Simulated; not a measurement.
**The complex V_Al-V_O in Al2O3 (R-3c) at charge −2**

One charge state (−2) of a complex in Al2O3 (R-3c), run in a cell of 80 host atoms with 1 Al and 1 O taken out.

Main program and level: unnamed code; plane-wave PAW DFT, PBEsol and LDA; relaxation and single points of a defect supercell at fixed charge in a uniform background.

This is a report of a sequence of runs, with most program output left out.

## 1. Starting point

The cell holds 78 atoms: 31 Al and 47 O. Cell: a = 10.280 Å, b = 10.280 Å, c = 10.280 Å, α = 55.3°, β = 55.3°, γ = 55.3°. It derives from Al2O3 (space group R-3c). Nearest the centre at fractional (0.526, 0.352, 0.449): O17 at 2.13 Å, O46 at 2.19 Å, O25 at 2.24 Å, Al51 at 2.24 Å, O19 at 2.24 Å, Al40 at 2.47 Å, Al52 at 2.69 Å, O15 at 2.75 Å. The cell carries charge −2.

Known beforehand: the electronic dielectric constant, (3.30, 3.30, 3.26), and the static one, (9.72, 9.72, 11.81), computed on the host (DFPT, PBEsol).

The cell's shortest repeat is 9.5 Å.

The total moment is held at 1 μB.

## 2. Relaxation, PBEsol

Each atom starts 0.05 Å or so off its site in a random direction. Forces are taken at one point at (¼, ¼, ¼). The cell holds 2 electrons more than the neutral one, with a uniform background that keeps it neutral on the whole. The electron count is odd, so at least one spin is unpaired; this run locks the moment at 1 μB.

The input, qm2_M1.relax/input.yaml:

```yaml
crystal:
  lattice:
    - [4.77386743, 2.75619364, 8.67653806]
    - [-4.77386743, 2.75619364, 8.67653806]
    - [0.0, -5.51238729, 8.67653806]
  atoms:
    - { symbol: Al, position: [0.32396044, 0.32396044, 0.32396044] }
    - { symbol: Al, position: [0.07396044, 0.07396044, 0.07396044] }
    - { symbol: Al, position: [0.17603956, 0.17603956, 0.17603956] }
    - { symbol: O, position: [0.22207012, 0.02792988, 0.375] }
    - { symbol: O, position: [0.47207012, 0.125, 0.27792988] }
    - { symbol: O, position: [0.02792988, 0.375, 0.22207012] }
    - { symbol: O, position: [0.375, 0.22207012, 0.02792988] }
    - { symbol: O, position: [0.125, 0.27792988, 0.47207012] }
    - { symbol: O, position: [0.27792988, 0.47207012, 0.125] }
    - { symbol: Al, position: [0.32396044, 0.32396044, 0.82396044] }
    - { symbol: Al, position: [0.42603956, 0.42603956, 0.92603956] }
    - { symbol: Al, position: [0.07396044, 0.07396044, 0.57396044] }
    - { symbol: Al, position: [0.17603956, 0.17603956, 0.67603956] }
    - { symbol: O, position: [0.22207012, 0.02792988, 0.875] }
    - { symbol: O, position: [0.47207012, 0.125, 0.77792988] }
    - { symbol: O, position: [0.02792988, 0.375, 0.72207012] }
    - { symbol: O, position: [0.375, 0.22207012, 0.52792988] }
    - { symbol: O, position: [0.125, 0.27792988, 0.97207012] }
    - { symbol: O, position: [0.27792988, 0.47207012, 0.625] }
    - { symbol: Al, position: [0.32396044, 0.82396044, 0.32396044] }
    - { symbol: Al, position: [0.42603956, 0.92603956, 0.42603956] }
    - { symbol: Al, position: [0.07396044, 0.57396044, 0.07396044] }
    - { symbol: Al, position: [0.17603956, 0.67603956, 0.17603956] }
    - { symbol: O, position: [0.22207012, 0.52792988, 0.375] }
    - { symbol: O, position: [0.47207012, 0.625, 0.27792988] }
    - { symbol: O, position: [0.02792988, 0.875, 0.22207012] }
    - { symbol: O, position: [0.375, 0.72207012, 0.02792988] }
    - { symbol: O, position: [0.125, 0.77792988, 0.47207012] }
    - { symbol: O, position: [0.27792988, 0.97207012, 0.125] }
    - { symbol: Al, position: [0.32396044, 0.82396044, 0.82396044] }
    - { symbol: Al, position: [0.42603956, 0.92603956, 0.92603956] }
    - { symbol: Al, position: [0.07396044, 0.57396044, 0.57396044] }
    - { symbol: Al, position: [0.17603956, 0.67603956, 0.67603956] }
    - { symbol: O, position: [0.22207012, 0.52792988, 0.875] }
    - { symbol: O, position: [0.47207012, 0.625, 0.77792988] }
    - { symbol: O, position: [0.02792988, 0.875, 0.72207012] }
    - { symbol: O, position: [0.375, 0.72207012, 0.52792988] }
    - { symbol: O, position: [0.125, 0.77792988, 0.97207012] }
    - { symbol: O, position: [0.27792988, 0.97207012, 0.625] }
    - { symbol: Al, position: [0.82396044, 0.32396044, 0.32396044] }
    - { symbol: Al, position: [0.92603956, 0.42603956, 0.42603956] }
    - { symbol: Al, position: [0.57396044, 0.07396044, 0.07396044] }
    - { symbol: Al, position: [0.67603956, 0.17603956, 0.17603956] }
    - { symbol: O, position: [0.72207012, 0.02792988, 0.375] }
    - { symbol: O, position: [0.97207012, 0.125, 0.27792988] }
    - { symbol: O, position: [0.52792988, 0.375, 0.22207012] }
    - { symbol: O, position: [0.875, 0.22207012, 0.02792988] }
    - { symbol: O, position: [0.77792988, 0.47207012, 0.125] }
    - { symbol: Al, position: [0.82396044, 0.32396044, 0.82396044] }
    - { symbol: Al, position: [0.92603956, 0.42603956, 0.92603956] }
    - { symbol: Al, position: [0.57396044, 0.07396044, 0.57396044] }
    - { symbol: Al, position: [0.67603956, 0.17603956, 0.67603956] }
    - { symbol: O, position: [0.72207012, 0.02792988, 0.875] }
    - { symbol: O, position: [0.97207012, 0.125, 0.77792988] }
    - { symbol: O, position: [0.52792988, 0.375, 0.72207012] }
    - { symbol: O, position: [0.875, 0.22207012, 0.52792988] }
    - { symbol: O, position: [0.625, 0.27792988, 0.97207012] }
    - { symbol: O, position: [0.77792988, 0.47207012, 0.625] }
    - { symbol: Al, position: [0.82396044, 0.82396044, 0.32396044] }
    - { symbol: Al, position: [0.92603956, 0.92603956, 0.42603956] }
    - { symbol: Al, position: [0.57396044, 0.57396044, 0.07396044] }
    - { symbol: Al, position: [0.67603956, 0.67603956, 0.17603956] }
    - { symbol: O, position: [0.72207012, 0.52792988, 0.375] }
    - { symbol: O, position: [0.97207012, 0.625, 0.27792988] }
    - { symbol: O, position: [0.52792988, 0.875, 0.22207012] }
    - { symbol: O, position: [0.875, 0.72207012, 0.02792988] }
    - { symbol: O, position: [0.625, 0.77792988, 0.47207012] }
    - { symbol: O, position: [0.77792988, 0.97207012, 0.125] }
    - { symbol: Al, position: [0.82396044, 0.82396044, 0.82396044] }
    - { symbol: Al, position: [0.92603956, 0.92603956, 0.92603956] }
    - { symbol: Al, position: [0.57396044, 0.57396044, 0.57396044] }
    - { symbol: Al, position: [0.67603956, 0.67603956, 0.67603956] }
    - { symbol: O, position: [0.72207012, 0.52792988, 0.875] }
    - { symbol: O, position: [0.97207012, 0.625, 0.77792988] }
    - { symbol: O, position: [0.52792988, 0.875, 0.72207012] }
    - { symbol: O, position: [0.875, 0.72207012, 0.52792988] }
    - { symbol: O, position: [0.625, 0.77792988, 0.97207012] }
    - { symbol: O, position: [0.77792988, 0.97207012, 0.625] }
  host:
    repeats: [2, 2, 2]
    atoms:
      - { symbol: Al, position: [0.64792089, 0.64792089, 0.64792089] }
      - { symbol: Al, position: [0.85207911, 0.85207911, 0.85207911] }
      # ... 8 more atoms of the perfect host
total_charge: -2
basis:
  ecutwfc: 420
  xc_grid: 2
hamiltonian:
  xc: pbesol
kpoints:
  mp_grid: { grid: [1, 1, 1], shift: [0.25, 0.25, 0.25] }
magnetization:
  spin_polarized: true
  initial_magnetization: 1
  spin_locking: { lock_magnetization: hard }
scf:
  occupations: { method: fixed }
  max_iter: 60
output:
  forces: true
  charged_corrections:
    epsilon: [3.3, 3.3, 3.26]
    static_epsilon: [9.72, 9.72, 11.81]
    defect_position: [0.525524, 0.35206, 0.448988]
relax:
  f_tol: 0.02
  max_steps: 80
  random_displacement: { amplitude: 0.05, seed: 648 }
checkpoint:
  write: "../qm2_M1.relax.run"
  compress: false
  write_wavefunctions: true
  write_every: 100000
```

Started as:

```
> dft run input.yaml --threads 4 --pin off --max-ram 6594MiB --backend cpu --events-out ev --progress --plain --runs-dir out
```

It took 85 s on 4 threads of Arm Neoverse V2, shared host; peak memory 2.2 GiB.

The steps of the relaxation:

```
step  energy less that of the first step (eV)  largest force component (eV/Å)
   1                                   0.0000                          5.3349
   2                                  -3.0292                          3.5159
   3                                  -4.5883                          0.3741
   4                                  -4.6689                          0.1293
   5                                  -4.6763                          0.0153
   6                                  -4.6763                          0.0153
```

The atoms that moved most (Å, from the sites as typed, ahead of the random displacement, the mean shift of all atoms taken out):

```
atom      dx      dy      dz  length
 Al1   0.005   0.001   0.221   0.221
Al61  -0.002  -0.175   0.024   0.177
Al32   0.148   0.085   0.028   0.173
 O24  -0.090   0.003  -0.122   0.152
 O25  -0.037   0.131   0.054   0.147
 O19  -0.092  -0.089   0.051   0.137
 O17   0.057  -0.079  -0.093   0.135
 O46   0.065   0.057  -0.091   0.126
```

The largest force component ends at 0.0153 eV/Å, within the tolerance of 0.02 eV/Å. The energy fell by 4.68 eV, counted from the randomly displaced start.

The atoms nearest to the centre after the run:

```
atom  distance (Å)
Al51         2.234
 O17         2.247
 O46         2.296
 O25         2.365
 O19         2.375
Al40         2.493
 O15         2.694
Al52         2.739
```

## 3. Single point

This run also reports how far each state near the gap is spread, and the spin density at the nuclei.

The input, qm2_M1.point/input.yaml:

```yaml
crystal:
  checkpoint: "../qm2_M1.relax.run"
  host: checkpoint
total_charge: -2
basis:
  ecutwfc: 420
  xc_grid: 2
hamiltonian:
  xc: pbesol
kpoints:
  mp_grid: { grid: [1, 1, 1], shift: [0.25, 0.25, 0.25] }
magnetization:
  spin_polarized: true
  initial_magnetization: 1
  spin_locking: { lock_magnetization: hard }
scf:
  occupations: { method: fixed }
  max_iter: 60
output:
  forces: true
  eigenvalues: true
  charged_corrections:
    epsilon: [3.3, 3.3, 3.26]
    static_epsilon: [9.72, 9.72, 11.81]
    defect_position: [0.525524, 0.35206, 0.448988]
  eigenstates: { localisation: true }
  populations: true
  efg: {}
  band_densities: [{ bands: [v1, v1] }, { bands: [c1, c1] }]
  write_density: true
  write_potential: true
  volumetric_format: npy
  elf: true
checkpoint:
  read: "../qm2_M1.relax.run"
  write: "../qm2_M1.point.run"
  compress: false
  write_wavefunctions: false
  write_every: 100000
```

Run time: 23 s. Hardware: 4 threads; peak memory 2 GiB; 87 s of CPU time.

States next to the filling edge at the first k-point, on the run's own zero (eigenstates.tsv). The participation number counts the atoms that a state is spread over, of 78; bands count from 0.

```
spin  band  energy (eV)  occupation  participation  largest share on  share
down   182        7.066        1.00           30.0               O19   0.10
down   183        7.331        1.00           11.7               O17   0.17
down   184        7.532        1.00            6.4               O17   0.36
down   185        7.572        1.00            6.2               O46   0.36
down   186        7.697        1.00            5.2               O24   0.39
down   187        7.977        1.00            4.4               O19   0.33
down   188       11.637        0.00            8.9              Al40   0.24
down   189       13.775        0.00           72.4              Al40   0.03
down   190       14.960        0.00           54.4              Al51   0.07
down   191       15.308        0.00           12.8              Al40   0.21
down   192       15.695        0.00           29.9              Al52   0.11
  up   183        7.319        1.00           11.8               O17   0.17
  up   184        7.521        1.00            6.5               O17   0.35
  up   185        7.562        1.00            6.8               O46   0.34
  up   186        7.693        1.00            5.1               O24   0.39
  up   187        7.973        1.00            4.4               O19   0.34
  up   188       10.137        1.00            7.7              Al40   0.28
  up   189       13.668        0.00           74.4              Al51   0.02
  up   190       14.548        0.00            8.9              Al51   0.22
  up   191       14.809        0.00           21.9              Al52   0.15
  up   192       15.364        0.00           41.3              Al51   0.08
  up   193       16.037        0.00           65.4               O63   0.03
```

Under PBEsol at one point at (¼, ¼, ¼), the highest filled state is spin up, spread over 8 of 78 atoms, and the lowest empty one, 1.50 eV above it, is spin down, spread over 9 of 78 atoms.

Löwdin populations of the atoms near the centre, and their excess over far atoms of the same element, which can also hold differences between inequivalent host sites (the log counts sites from 0):

```
atom  distance from the centre (Å)  electrons  excess
Al51                          2.23      1.786   0.034
 O17                          2.25      6.828   0.038
 O46                          2.30      6.836   0.047
 O25                          2.36      6.839   0.050
 O19                          2.37      6.841   0.051
Al40                          2.49      1.909   0.157
 O15                          2.69      6.780  -0.009
Al52                          2.74      1.848   0.096
```

The atoms' spheres hold 0.26 of the 1 μB, none over 0.04 μB.

Isotropic hyperfine couplings from the contact spin densities (Fermi contact term with core polarisation, no dipolar part), the largest:

```
atom  isotope  distance from the centre (Å)  contact spin density (e/Å³)  A (MHz)
Al40     27Al                          2.49                         2.21    381.6
Al52     27Al                          2.74                        0.755    130.4
Al51     27Al                          2.23                        0.482     83.3
 O56      17O                          3.48                        0.620    -55.7
 O78      17O                          3.27                        0.568    -51.0
 O15      17O                          2.69                        0.370    -33.2
 O45      17O                          3.59                        0.269    -24.2
Al31     27Al                          4.40                        0.128     22.1
Al69     27Al                          4.94                        0.121     21.0
 O63      17O                          2.95                        0.221    -19.8
```

Spin density in the bc plane at fractional x = 0.526, through the centre, with atoms of O and Al within 0.45 Å of it.

Ten even steps from '_' (-0.03 × 1e-2 e/Å³) to '@' (3.21 × 1e-2 e/Å³), each cell a mean:
```
__________________________________________________________
__________________________________________________________
__________________________________________________________
__________________________________________________________
____________________....__________________________________
____--##==__________..::..________________________________
____..##%%..______::%%==..________________________________
______________....__==##::________________________________
________..::--====::____..________________________________
________::**######++--..__________________________________
________::**@@@@@@##++::..________________________________
__________==##%%%%##**==::________________________________
__________..--++****++==::..______________________________
______________..::------::..______________________________
__________________..........______________________________
__________________________________________________________
__________________________________________________________
__________________..--::__________________________________
____________________::--..________________________________
____________________..::__________________________________
__________________________________________________________
__________________________________________________________
__________________________________________________________
__________________________________________________________
```
Columns run along b (10.3 Å), rows up along c (10.3 Å). Atoms in or near the plane, at fractional coordinates: O at (0.13, 0.28), O at (0.13, 0.77), O at (0.64, 0.26), O at (0.62, 0.78), Al at (0.08, 0.08), O at (0.37, 0.21), Al at (0.08, 0.57), O at (0.37, 0.72), Al at (0.56, 0.10), O at (0.88, 0.22), Al at (0.57, 0.57), O at (0.87, 0.72).

ELF in the bc plane at fractional x = 0.526, through the centre, with atoms of O and Al within 0.45 Å of it. It is the smooth field of the valence electrons, not physical close to the nuclei.

Ten even steps from '_' (0.01) to '@' (0.84), each cell a mean:
```
______..----..::++%%@@##--__________..--::..--##@@@@**::__
________........::++####--..__________....__..--**##**::__
::--::____________..::::....::==--..__________..::::::....
**%%##++::____..--====::....++%%%%**==..__..::==++==....::
**@@@@@@##--..--##@@@@##==..==%%@@@@@@++..::**%%@@@@**::::
==%%@@%%@@##::--%%@@%%@@%%--::**@@@@@@@@++::**@@%%%%@@**::
::++@@@@@@@@++::++@@**++%%%%----##@@@@@@##::--%%%%==**@@**
==::**@@@@%%++::::**@@%%@@@@##::--%%@@%%++::..--%%%%%%@@@@
++____--**++==::..::++%%@@@@%%::__..==--::..____::**%%@@@@
--______..::::::......--++**++::______....::----....::==++
..________..::::::::..____....________..::==**##**::____..
____..::----::::----::____________..----::--**%%@@##--____
______..----::....::....__________..::--::..--##@@@@**..__
________......________________________........::**##++::__
----::______________________::--::..__________....::::..::
##%%##++::____::--==--..____==##%%**==..____::==++==::..--
##@@@@@@##--..==##@@@@##::__--%%@@@@@@**::..++%%@@@@##--::
--%%@@@@@@##::==%%@@%%@@%%--..**@@@@%%@@**::==@@%%##@@##::
::++@@@@@@%%==::**@@++**@@%%::--%%@@@@@@@@==::##%%++**@@**
++::++%%%%##==..--##%%##@@@@**..--##@@@@%%++::--##%%%%@@@@
**..__--==--..____::**%%@@@@%%..__..==++==::..__::++%%@@@@
==________....::::....--++**++..______........::....::==++
..________..--++****--____......____......--++**++::____..
____..::--::::++##@@%%==..________..----::::++%%@@##--____
```
Columns run along b (10.3 Å), rows up along c (10.3 Å). Atoms in or near the plane, at fractional coordinates: O at (0.13, 0.28), O at (0.13, 0.77), O at (0.64, 0.26), O at (0.62, 0.78), Al at (0.08, 0.08), O at (0.37, 0.21), Al at (0.08, 0.57), O at (0.37, 0.72), Al at (0.56, 0.10), O at (0.88, 0.22), Al at (0.57, 0.57), O at (0.87, 0.72).

(Part 1 of 2 ends here.)

[Logs are printed without paths, hosts, clocks, repeated set-up lines and the standing remarks that a program may print on its own settings, such as how far it seeks lower states.]

[Hosts, paths, dates, database ids (printed as entryN), source tags and the programs' standing remarks are cut or masked in the printed files.]

[A defect's name tells the site on which it was built; relaxed atoms can leave that site.]

[For some hosts the program warned that the k-mesh of the response run may be too coarse for force constants and the static dielectric constant; such warnings are not shown here.]
